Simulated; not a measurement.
# Magnetic state of GdIn5Rh from several starts

Does GdIn5Rh prefer parallel or opposed moments?

Method: PBEsol with U = 6 eV on Gd f; plane-wave spin-polarised DFT, collinear, default PAW files, self-consistent single point.

### Step 1. Starting point

Symmetry: P4/mmm, No. 123, tetragonal system. The conventional cell has a = 4.646 Å, b = 4.646 Å, c = 7.472 Å, α = 90.00°, β = 90.00°, γ = 90.00°. Gd has 12 In at 3.24 to 3.29 Å nearest. In has 2 Rh at 2.75 Å and 7 In at 2.96 to 3.29 Å and 2 Gd at 3.24 Å nearest. Nearest to In lie 8 In at 3.24 Å and 4 Gd at 3.29 Å. Rh has 8 In at 2.75 Å nearest. Farther neighbours are not listed.

Coordinates:

```cif
data_structure
_symmetry_space_group_name_H-M 'P 1'
_symmetry_Int_Tables_number 1
_cell_length_a 4.6459
_cell_length_b 4.6459
_cell_length_c 7.4723
_cell_angle_alpha 90.000
_cell_angle_beta 90.000
_cell_angle_gamma 90.000
_cell_volume 161.28
loop_
_atom_site_label
_atom_site_type_symbol
_atom_site_fract_x
_atom_site_fract_y
_atom_site_fract_z
_atom_site_occupancy
Gd1 Gd 0.00000 0.00000 0.00000 1
In2 In 0.00000 0.50000 0.30213 1
In3 In 0.00000 0.50000 0.69787 1
In4 In 0.50000 0.00000 0.30213 1
In5 In 0.50000 0.00000 0.69787 1
In6 In 0.50000 0.50000 0.00000 1
Rh7 Rh 0.00000 0.00000 0.50000 1
```

### Step 2. Order 1, typed as ferro +

The density is converged from the given moments; the state reached depends on that start.

All moments start parallel, the simplest order.

The input, input.yaml:

```yaml
crystal:
  lattice:
    - [4.64585129, 0.0, 0.0]
    - [0.0, 4.64585129, 0.0]
    - [0.0, 0.0, 7.47232489]
  atoms:
    - { symbol: Gd, position: [0.0, 0.0, 0.0], spin: 7.0 }
    - { symbol: In, position: [0.0, 0.5, 0.30212564] }
    - { symbol: In, position: [0.0, 0.5, 0.69787436] }
    - { symbol: In, position: [0.5, 0.0, 0.30212564] }
    - { symbol: In, position: [0.5, 0.0, 0.69787436] }
    - { symbol: In, position: [0.5, 0.5, 0.0] }
    - { symbol: Rh, position: [0.0, 0.0, 0.5] }
magnetization:
  spin_polarized: true
kpoints:
  mp_grid: { grid: [8, 8, 6] }
hamiltonian:
  xc: pbesol
  hubbard: { sites: [{ species: Gd, l: f, u_eff: 6.0 }] }
scf:
  occupations: { method: fermi_dirac, width: 0.15 }
  lower_state_search: "off"
checkpoint:
  write: ground.run
  compress: false
  write_wavefunctions: false
  write_every: 100000
output:
  write_density: true
  write_potential: true
  elf: true
  volumetric_format: npy
```

On the command line:

```console
dft run input.yaml --threads 8 --pin off --max-ram 15360MiB --backend cpu --events-out ev --progress --plain --runs-dir out
```

Numbers of over 12 decimals in the logs are rounded to 6 here.

What it wrote:

```text
Gd: projections on atomic orbitals take those of the free atom [Kr 4d10] 4f7 5s2 5p6 5d1 6s2, of charge +0.00 (hamiltonian.pseudopotentials.projection_atoms); the dataset's partial waves leave at most 2.5e-4 of an orbital's norm unspanned inside its sphere
In: projections on atomic orbitals take those of the free atom [Kr] 4d10 5s2 5p1, of charge +0.00 (hamiltonian.pseudopotentials.projection_atoms); the dataset's partial waves leave at most 3.8e-6 of an orbital's norm unspanned inside its sphere
Rh: projections on atomic orbitals take those of the free atom [Ar 3d10] 4s2 4p6 4d8 5s1, of charge +0.00 (hamiltonian.pseudopotentials.projection_atoms); the dataset's partial waves leave at most 8.9e-6 of an orbital's norm unspanned inside its sphere
band count auto-derived: 66, from the close of a first SCF at 65 (N_el = 100.0; filled up to band 50; 65 by the electrons, moments and atoms)
Engine: dft, aarch64-unknown-linux-gnu
Pseudopotentials: kind: paw
Pseudopotential: Gd, paw, valence charge 18, recommended cutoff 420 eV (normal), Gd.paw
Pseudopotential: In, paw, valence charge 13, recommended cutoff 420 eV (normal), In.paw
Pseudopotential: Rh, paw, valence charge 17, recommended cutoff 420 eV (normal), Rh.paw
Functional definition: PBEsol
  exchange = pbesol_x
  correlation = pbesol_c
Crystal: 7 atoms, lattice volume = 161.282 Å³
Basis set: ecut = 420 eV, 3169 PW (Γ)
Bands: 65, of which v1, the nominal top of the filled ones, is band 50 counted from 1 (49 counted from 0)
Symmetry: 16 space group operations
Space group: P4/mmm (ITA 123), of the structure as read, at distance tolerance 5.4e-5 Å
Magnetic group: BNS 123.339 (UNI 999), of the structure as read, at distance tolerance 5.4e-5 Å
k-points: 60 of 384
Non-local potential: Gd, projectors of the file, l = 0: 3, l = 1: 2, l = 2: 2, l = 3: 3
Non-local potential: In, projectors of the file, l = 0: 2, l = 1: 2, l = 2: 2, l = 3: 2
Non-local potential: Rh, projectors of the file, l = 0: 3, l = 1: 2, l = 2: 2, l = 3: 1
PAW form: soft (Blöchl's): semilocal exchange-correlation on the pseudo side does not see the compensation charge
PAW frozen core: Gd, regenerated for the run's functional, and the local potential with it (the file was generated under x = pbe(κ = 0.804, μ = 0.219515), c = pbe(β = 0.066725))
PAW frozen core: In, regenerated for the run's functional, and the local potential with it (the file was generated under x = pbe(κ = 0.804, μ = 0.219515), c = pbe(β = 0.066725))
PAW frozen core: Rh, regenerated for the run's functional, and the local potential with it (the file was generated under x = pbe(κ = 0.804, μ = 0.219515), c = pbe(β = 0.066725))
PAW one-centre angular grid: Gd, 590 points (default); XC on 64 Gauss nodes
PAW one-centre angular grid: In, 590 points (default); XC on 64 Gauss nodes
PAW one-centre angular grid: Rh, 590 points (default); XC on 64 Gauss nodes
Initial density: superposition of atomic densities (chi_scale 0.1, normalization cell, long waves kept (reshape's long-wave potential 0.13 eV rms))
Starting moments: Σ|m| = 7 μB on 1 of 7 sites
Initial wavefunctions: pseudopotential atomic-orbital guess
Functional: x = pbesol(κ = 0.804, μ = 0.123457), c = pbesol(β = 0.046)
SCF iter   1: F=—  HF=-43220.241900 eV  |F-HF|=—  |Δ(HF+E_count)|=         —  Δρ=3.70e-1 (↑1.79e-1 ↓3.70e-1)  dr2=1.02e3  dr2_m=2.06e1  M=1.444 μB ∫|m|=1.940 μB  β_m=0.30  ethr=3.10e-3  ⟨swp⟩=7.3  Hψ=29706  notcnv=0
preconditioner: auto → Kerker (q_TF=auto, 2.519 Å⁻¹)  [metal: Δε(μ)=0.010 eV  Ē_g=13.367 eV  σ=0.150 eV  W_gap=0.02  n_scr=36 (ndim 8)  ℏωp=27.7 eV  f_vac=0.000  D(μ)=4.96/eV (n_scr^D=36)]
spin=Collinear: Kerker preconditioning applied to the charge; magnetization (m = ρ↑ − ρ↓) channel mixes plain (no charge-response kernel on spin).
SCF iter   2: F=—  HF=-43296.966087 eV  |F-HF|=—  |Δ(HF+E_count)|=    7.67e1  Δρ=4.00e-1 (↑4.00e-1 ↓2.30e-1)  dr2=7.26e2  dr2_m=1.26e1  M=0.577 μB ∫|m|=0.658 μB  β_m=0.30  ethr=3.10e-3  ⟨swp⟩=11.2  Hψ=30474  notcnv=1  defer=171
SCF iter   3: F=—  HF=-43195.252488 eV  |F-HF|=—  |Δ(HF+E_count)|=    1.02e2  Δρ=2.06e-1 (↑1.13e-1 ↓2.06e-1)  dr2=2.17e1  dr2_m=3.61e1  M=6.852 μB ∫|m|=7.045 μB  β_m=1.00  ethr=3.10e-3  ⟨swp⟩=5.1  Hψ=25507  notcnv=1  defer=172
SCF iter   4: F=—  HF=-43186.000737 eV  |F-HF|=—  |Δ(HF+E_count)|=    9.25e0  Δρ=5.00e-2 (↑1.84e-2 ↓5.00e-2)  dr2=5.16e0  dr2_m=1.31e0  M=7.192 μB ∫|m|=7.524 μB  β_m=1.00  ethr=3.10e-3  ⟨swp⟩=4.6  Hψ=23023  notcnv=0  defer=49
SCF iter   5: F=—  HF=-43190.962313 eV  |F-HF|=—  |Δ(HF+E_count)|=    4.96e0  Δρ=9.74e-2 (↑2.29e-2 ↓9.74e-2)  dr2=3.20e1  dr2_m=2.95e0  M=5.656 μB ∫|m|=6.012 μB  β_m=0.30  ethr=3.10e-3  ⟨swp⟩=3.7  Hψ=19082  notcnv=0  defer=44
Mixer restart at iter 5: flushing history
spin-set hold released at iteration 5 (site moments contracting): the magnetisation degrees of freedom join the quasi-Newton model from the next iteration; the mixer history was flushed
SCF iter   6: F=—  HF=-43194.830230 eV  |F-HF|=—  |Δ(HF+E_count)|=    3.87e0  Δρ=3.37e-2 (↑1.92e-2 ↓3.37e-2)  dr2=4.93e0  dr2_m=9.61e-2  M=7.058 μB ∫|m|=7.309 μB  β_m=0.30  ethr=3.10e-3  ⟨swp⟩=5.1  Hψ=20238  notcnv=0  defer=38
SCF iter   7: F=—  HF=-43195.094691 eV  |F-HF|=—  |Δ(HF+E_count)|=   2.64e-1  Δρ=2.38e-2 (↑4.59e-3 ↓2.38e-2)  dr2=1.39e0  dr2_m=1.82e-1  M=7.100 μB ∫|m|=7.362 μB  β_m=0.20  ethr=3.10e-3  ⟨swp⟩=3.9  Hψ=18273  notcnv=0  defer=100
SCF iter   8: F=—  HF=-43196.075910 eV  |F-HF|=—  |Δ(HF+E_count)|=   9.81e-1  Δρ=9.53e-3 (↑3.60e-3 ↓9.53e-3)  dr2=4.80e-1  dr2_m=2.26e-2  M=7.114 μB ∫|m|=7.384 μB  β_m=0.54  ethr=1.39e-3  ⟨swp⟩=3.2  Hψ=15391  notcnv=0  defer=88
SCF iter   9: F=—  HF=-43197.054377 eV  |F-HF|=—  |Δ(HF+E_count)|=   9.78e-1  Δρ=1.54e-2 (↑4.47e-3 ↓1.54e-2)  dr2=4.63e-1  dr2_m=1.39e-1  M=7.136 μB ∫|m|=7.410 μB  β_m=0.80  ethr=4.80e-4  ⟨swp⟩=3.4  Hψ=17191  notcnv=0  defer=88
[...]
SCF iter  11: F=—  HF=-43197.053078 eV  |F-HF|=—  |Δ(HF+E_count)|=   3.29e-3  Δρ=9.72e-3 (↑8.78e-4 ↓9.72e-3)  dr2=2.26e-1  dr2_m=3.60e-2  M=7.130 μB ∫|m|=7.397 μB  β_m=0.75  ethr=4.46e-4  ⟨swp⟩=1.3  Hψ=7926  notcnv=0  defer=50
SCF iter  12: F=—  HF=-43197.016983 eV  |F-HF|=—  |Δ(HF+E_count)|=   3.61e-2  Δρ=4.05e-3 (↑9.74e-4 ↓4.05e-3)  dr2=5.77e-2  dr2_m=4.09e-3  M=7.124 μB ∫|m|=7.382 μB  β_m=0.67  ethr=2.26e-4  ⟨swp⟩=2.7  Hψ=12184  notcnv=0  defer=15
SCF iter  13: F=—  HF=-43197.002232 eV  |F-HF|=—  |Δ(HF+E_count)|=   1.48e-2  Δρ=5.38e-4 (↑1.93e-4 ↓5.38e-4)  dr2=9.96e-4  dr2_m=1.11e-4  M=7.119 μB ∫|m|=7.368 μB  β_m=0.83  ethr=5.77e-5  ⟨swp⟩=2.4  Hψ=14741  notcnv=0  defer=5
SCF iter  14: F=—  HF=-43197.002044 eV  |F-HF|=—  |Δ(HF+E_count)|=   1.88e-4  Δρ=1.12e-4 (↑1.12e-4 ↓8.28e-5)  dr2=9.29e-5  dr2_m=1.57e-6  M=7.118 μB ∫|m|=7.365 μB  β_m=0.92  ethr=9.96e-7  ⟨swp⟩=2.0  Hψ=13482  notcnv=0  defer=5
SCF iter  15: F=—  HF=-43197.002054 eV  |F-HF|=—  |Δ(HF+E_count)|=   1.03e-5  Δρ=2.66e-5 (↑2.66e-5 ↓2.63e-5)  dr2=1.24e-5  dr2_m=6.68e-8  M=7.118 μB ∫|m|=7.365 μB  β_m=0.96  ethr=9.29e-8  ⟨swp⟩=2.0  Hψ=12062  notcnv=0  defer=5
SCF iter  16: F=—  HF=-43197.002057 eV  |F-HF|=—  |Δ(HF+E_count)|=   2.28e-6  Δρ=1.73e-5 (↑1.73e-5 ↓1.52e-5)  dr2=3.80e-6  dr2_m=8.55e-9  M=7.118 μB ∫|m|=7.365 μB  β_m=0.89  ethr=1.24e-8  ⟨swp⟩=2.0  Hψ=13298  notcnv=0  defer=5
SCF iter  17: F=-43197.002056 eV  HF=-43197.002056 eV  |F-HF|=3.22e-8  |Δ(HF+E_count)|=   2.61e-7  Δρ=3.33e-6 (↑3.33e-6 ↓2.97e-6)  dr2=9.37e-8  dr2_m=4.04e-10  M=7.118 μB ∫|m|=7.365 μB  ethr=1.00e-10  ⟨swp⟩=5.9  Hψ=35681  notcnv=0
SCF 1, on 65 bands, converged in 17 iterations: F = -43197.002056 eV; the run's SCF on all bands comes behind
  greatest PAW one-centre occupation: 1.000 electrons in one spin orbital (limit 2), on the Rh atom at site 6 (counted from 0), in its partial waves of l = 0
The result of the SCF on 65 bands, without forces or a stress, told ahead of the SCF on all bands, whose result is the run's:
SCF converged after 17 iterations
Magnetization: 7.1181 μB (53.5590 up, 46.4410 down)
Absolute magnetization: 7.3627 μB (∫|ρ↑−ρ↓|, with the PAW one-centre terms)
Spin contamination: 0.1536 ħ² per cell (⟨S²⟩ above its minimum at these occupations)
Per-site moments (μB) at R_I (Å): [(7.126840, 1.336185), (-0.00820204, 1.135851), (-0.00820204, 1.135851), (-0.00820204, 1.135851), (-0.00820204, 1.135851), (-0.015171, 1.336185), (-0.023264, 1.135851)]
Free energy (F): -43197.002056 eV
Harris-Foulkes:  -43197.002056 eV  (|F-HF|=3.22e-8)
Internal energy: -43196.817835 eV  (E = F + TS)
E sigma→0 (E₀):  -43196.909946 eV
Entropy (-TS):   -0.184221 eV (-26.317 meV/atom)
Fermi energy:    12.805082 eV
--- Per-component energies (eV) ---
  E_band       = -245.924267
  E_kinetic    = 2199.797296
  E_local      = -9589.460976  (includes V_loc(G=0)·N_el)
  E_nonlocal   = 2484.202492
  E_hartree    = 3800.704697
  E_xc         = -1524.792956
  E_vxc        = -1036.451263  (∫ρ·V_xc dr)
  E_hubbard    = 0.068852  (on-site DFT+U / exact-exchange correction)
  E_vhub       = -20.905747  (the Hubbard potential's part of the band-sum identity)
  E_paw        = -30286.048325  (= ΣΔE_a)
  E_vpaw       = -1884.510096  (= ΣTr[D̂ρ^β])
  E_aug_tail   = 0.000951  (compensation charges beyond the density's cutoff)
  E_ewald      = -10283.406748
  E_core_change = 2.116883  (= ΣΔE_core)
  E_smearing   = -0.184221  (= −TS)
  E_closure    = 0.000000  (closes the sum)
  Σ components = -43197.002056   (vs F -43197.002056, Δ=0.00e0)
--- Band table (eV; the first three rows and the last of 120) ---
  k-point 0 ↑: bands = [... 46 lower, 10.2712, 10.8387, 10.8880, 11.1039, 11.1039, 12.1152, 13.2374, 13.2374, ... 11 higher]
  k-point 1 ↑: bands = [... 46 lower, 10.2540, 10.6241, 10.8880, 11.0851, 11.0851, 12.4011, 13.0796, 13.1322, ... 11 higher]
  k-point 2 ↑: bands = [... 46 lower, 10.0907, 10.3211, 10.8881, 11.0395, 11.0395, 12.0867, 12.8350, 12.9737, ... 11 higher]
  k-point 59 ↓: bands = [... 46 lower, 12.0643, 12.0643, 13.5735, 15.0440, 15.0440, 15.5766, 15.5769, 15.6506, ... 11 higher]
Bands: 66, of which v1, the nominal top of the filled ones, is band 50 counted from 1 (49 counted from 0)
Initial density: handed on by an earlier stage of this run
Starting moments: Σ|m| = 7 μB on 1 of 7 sites; this step starts from the density that it was given
iter 1 solved again at ethr=5.13e-8 eV; its pass at ethr=3.10e-3 eV (dr2=5.13e-5 eV) is discarded
SCF iter   1: F=—  HF=-43197.002056 eV  |F-HF|=—  |Δ(HF+E_count)|=         —  Δρ=3.29e-6 (↑3.29e-6 ↓2.95e-6)  dr2=9.27e-8  dr2_m=3.94e-10  M=7.118 μB ∫|m|=7.365 μB  β_m=0.30  ethr=5.13e-8  ⟨swp⟩=3.4  Hψ=53283  notcnv=0
preconditioner: auto → Kerker (q_TF=auto, 2.519 Å⁻¹)  [metal: Δε(μ)=0.010 eV  Ē_g=14.354 eV  σ=0.150 eV  W_gap=0.02  n_scr=36 (ndim 8)  ℏωp=27.7 eV  f_vac=0.011  D(μ)=2.43/eV (n_scr^D=14)]
spin=Collinear: Kerker preconditioning applied to the charge; magnetization (m = ρ↑ − ρ↓) channel mixes plain (no charge-response kernel on spin).
SCF iter   2: F=-43197.002056 eV  HF=-43197.002056 eV  |F-HF|=7.20e-9  |Δ(HF+E_count)|=   7.20e-9  Δρ=2.38e-6 (↑2.38e-6 ↓2.07e-6)  dr2=5.20e-8  dr2_m=2.14e-10  M=7.118 μB ∫|m|=7.365 μB  ethr=9.27e-11  ⟨swp⟩=7.4  Hψ=27022  notcnv=0
SCF 2 converged in 2 iterations: F = -43197.002056 eV  dr2 = 5.20e-8
SCF converged after 19 iterations (17 of them on 65 bands)
Magnetization: 7.1181 μB (53.5590 up, 46.4410 down)
Absolute magnetization: 7.3627 μB (∫|ρ↑−ρ↓|, with the PAW one-centre terms)
Spin contamination: 0.1536 ħ² per cell (⟨S²⟩ above its minimum at these occupations)
Per-site moments (μB) at R_I (Å): [(7.126843, 1.336185), (-0.00820212, 1.135851), (-0.00820212, 1.135851), (-0.00820212, 1.135851), (-0.00820212, 1.135851), (-0.015171, 1.336185), (-0.023265, 1.135851)]
Free energy (F): -43197.002056 eV
Harris-Foulkes:  -43197.002056 eV  (|F-HF|=7.20e-9)
Internal energy: -43196.817834 eV  (E = F + TS)
E sigma→0 (E₀):  -43196.909945 eV
Entropy (-TS):   -0.184222 eV (-26.317 meV/atom)
Fermi energy:    12.805091 eV
--- Per-component energies (eV) ---
  E_band       = -245.924520
  E_kinetic    = 2199.796302
  E_local      = -9589.454372  (includes V_loc(G=0)·N_el)
  E_nonlocal   = 2484.200688
  E_hartree    = 3800.699765
  E_xc         = -1524.792967
  E_vxc        = -1036.451257  (∫ρ·V_xc dr)
  E_hubbard    = 0.068854  (on-site DFT+U / exact-exchange correction)
  E_vhub       = -20.905736  (the Hubbard potential's part of the band-sum identity)
  E_paw        = -30286.047190  (= ΣΔE_a)
  E_vpaw       = -1884.509560  (= ΣTr[D̂ρ^β])
  E_aug_tail   = 0.000951  (compensation charges beyond the density's cutoff)
  E_ewald      = -10283.406748
  E_core_change = 2.116883  (= ΣΔE_core)
  E_smearing   = -0.184222  (= −TS)
  E_closure    = 0.000000  (closes the sum)
  Σ components = -43197.002056   (vs F -43197.002056, Δ=0.00e0)
--- Band table (eV; the first three rows and the last of 120) ---
  k-point 0 ↑: bands = [... 46 lower, 10.2713, 10.8387, 10.8881, 11.1039, 11.1039, 12.1152, 13.2374, 13.2374, ... 12 higher]
  k-point 1 ↑: bands = [... 46 lower, 10.2540, 10.6241, 10.8881, 11.0851, 11.0851, 12.4011, 13.0796, 13.1322, ... 12 higher]
  k-point 2 ↑: bands = [... 46 lower, 10.0907, 10.3211, 10.8881, 11.0395, 11.0395, 12.0868, 12.8350, 12.9737, ... 12 higher]
  k-point 59 ↓: bands = [... 46 lower, 12.0643, 12.0643, 13.5735, 15.0440, 15.0440, 15.5767, 15.5768, 15.6505, ... 12 higher]
Occupation matrices written to <dir>
```

Wall time 26 s (8 threads of Arm Neoverse V2, shared host); peak memory 1.6 GiB; 3.2 min of CPU time.

Site moment by atom:

| atom | site moment (μB) |
| --- | --- |
| Gd1 | 7.13 |
| In2 | -0.01 |
| In3 | -0.01 |
| In4 | -0.01 |
| In5 | -0.01 |
| In6 | -0.02 |
| Rh7 | -0.02 |

The run ends ferromagnetic, with moments up to 7.13 μB.

Spin density in the ac plane at fractional y = 0.000, with atoms of Gd and In and Rh within 0.2 Å of it.

Values in e/Å³, 22 rows by 14 columns, each cell a mean:
```
10  5  1  0  0  0  0  0  0  0  0  0  2  7
 2  1  0  0  0  0  0  0  0  0  0  0  0  2
 0  0  0  0  0  0  0  0  0  0  0  0  0  0
 0  0  0  0  0  0  0  0  0  0  0  0  0  0
 0  0  0  0  0  0  0  0  0  0  0  0  0  0
 0  0  0  0  0  0  0  0  0  0  0  0  0  0
 0  0  0  0  0  0  0  0  0  0  0  0  0  0
 0  0  0  0  0  0  0  0  0  0  0  0  0  0
 0  0  0  0  0  0  0  0  0  0  0  0  0  0
 0  0  0  0  0  0  0  0  0  0  0  0  0  0
 0  0  0  0  0  0  0  0  0  0  0  0  0  0
 0  0  0  0  0  0  0  0  0  0  0  0  0  0
 0  0  0  0  0  0  0  0  0  0  0  0  0  0
 0  0  0  0  0  0  0  0  0  0  0  0  0  0
 0  0  0  0  0  0  0  0  0  0  0  0  0  0
 0  0  0  0  0  0  0  0  0  0  0  0  0  0
 0  0  0  0  0  0  0  0  0  0  0  0  0  0
 0  0  0  0  0  0  0  0  0  0  0  0  0  0
 0  0  0  0  0  0  0  0  0  0  0  0  0  0
 1  0  0  0  0  0  0  0  0  0  0  0  0  1
 6  3  0  0  0  0  0  0  0  0  0  0  1  4
13  6  1  0  0  0  0  0  0  0  0  0  3 10
```
Columns run along a (4.6 Å), rows up along c (7.5 Å). Atoms in or near the plane, at fractional coordinates: Gd at (0.00, 0.00), In at (0.50, 0.30), In at (0.50, 0.70), Rh at (0.00, 0.50).

Valence density in the ac plane at fractional y = 0.000, with atoms of Gd and In and Rh within 0.2 Å of it. It is the smooth field of the valence electrons, not physical close to the nuclei.

Values in e/Å³, 22 rows by 14 columns, each cell a mean:
```
11  7  2  0  0  0  0  0  0  0  0  1  4  9
 5  3  1  0  0  0  0  0  0  0  0  1  2  4
 1  1  0  0  0  0  0  0  0  0  0  0  0  1
 0  0  0  0  0  0  1  1  0  0  0  0  0  0
 0  0  0  0  0  1  2  3  2  1  0  0  0  0
 0  0  0  0  1  3  7  9  5  2  0  0  0  0
 0  0  0  0  1  3  9 12  7  2  0  0  0  0
 1  0  0  0  1  2  5  7  4  1  0  0  0  0
 3  2  1  0  0  1  2  2  1  1  0  0  1  2
 9  5  2  0  0  0  0  0  0  0  0  1  3  7
14  9  3  1  0  0  0  0  0  0  0  1  5 11
11  7  2  1  0  0  0  0  0  0  0  1  4  9
 5  3  1  0  0  1  1  1  1  0  0  1  2  4
 1  1  0  0  0  1  3  4  3  1  0  0  1  1
 0  0  0  0  1  3  8 10  6  2  0  0  0  0
 0  0  0  0  1  3  8 11  6  2  0  0  0  0
 0  0  0  0  0  2  4  5  3  1  0  0  0  0
 0  0  0  0  0  1  1  1  1  0  0  0  0  0
 1  0  0  0  0  0  0  0  0  0  0  0  0  0
 3  2  1  0  0  0  0  0  0  0  0  0  1  2
 8  5  2  0  0  0  0  0  0  0  0  1  3  7
13  8  3  1  0  0  0  0  0  0  0  1  5 11
```
Columns run along a (4.6 Å), rows up along c (7.5 Å). Atoms in or near the plane, at fractional coordinates: Gd at (0.00, 0.00), In at (0.50, 0.30), In at (0.50, 0.70), Rh at (0.00, 0.50).

ELF in the ac plane at fractional y = 0.000, with atoms of Gd and In and Rh within 0.2 Å of it. It is the smooth field of the valence electrons, not physical close to the nuclei.

Ten even steps from '0' (0.00) to '9' (0.81), each cell a mean:
```
69941133211698
99721344321489
75312443432246
11123333333211
11233321233321
33433200123433
33333100023333
32333200123333
65333222233335
97533333333368
98633433443479
98533333333379
76433333333347
43333211223333
23333100023332
33433100023433
22333210233332
11133333333211
43113333332123
98522344431379
89831234311699
38941123212796
```
Columns run along a (4.6 Å), rows up along c (7.5 Å). Atoms in or near the plane, at fractional coordinates: Gd at (0.00, 0.00), In at (0.50, 0.30), In at (0.50, 0.70), Rh at (0.00, 0.50).

[end of part 1 of 2]

[Logs and program files are shortened in this print: banners, set-up blocks, solver, clock and traceback lines can be left out without a mark of their own.]

[Logs are printed without paths, hosts, clocks, repeated set-up lines and the standing remarks that a program may print on its own settings, such as how far it seeks lower states.]

[Hosts, paths, dates, database ids (printed as entryN), source tags and the programs' standing remarks are cut or masked in the printed files.]

[Where a cell is said to come from a database of computed structures, the database is the Materials Project.]
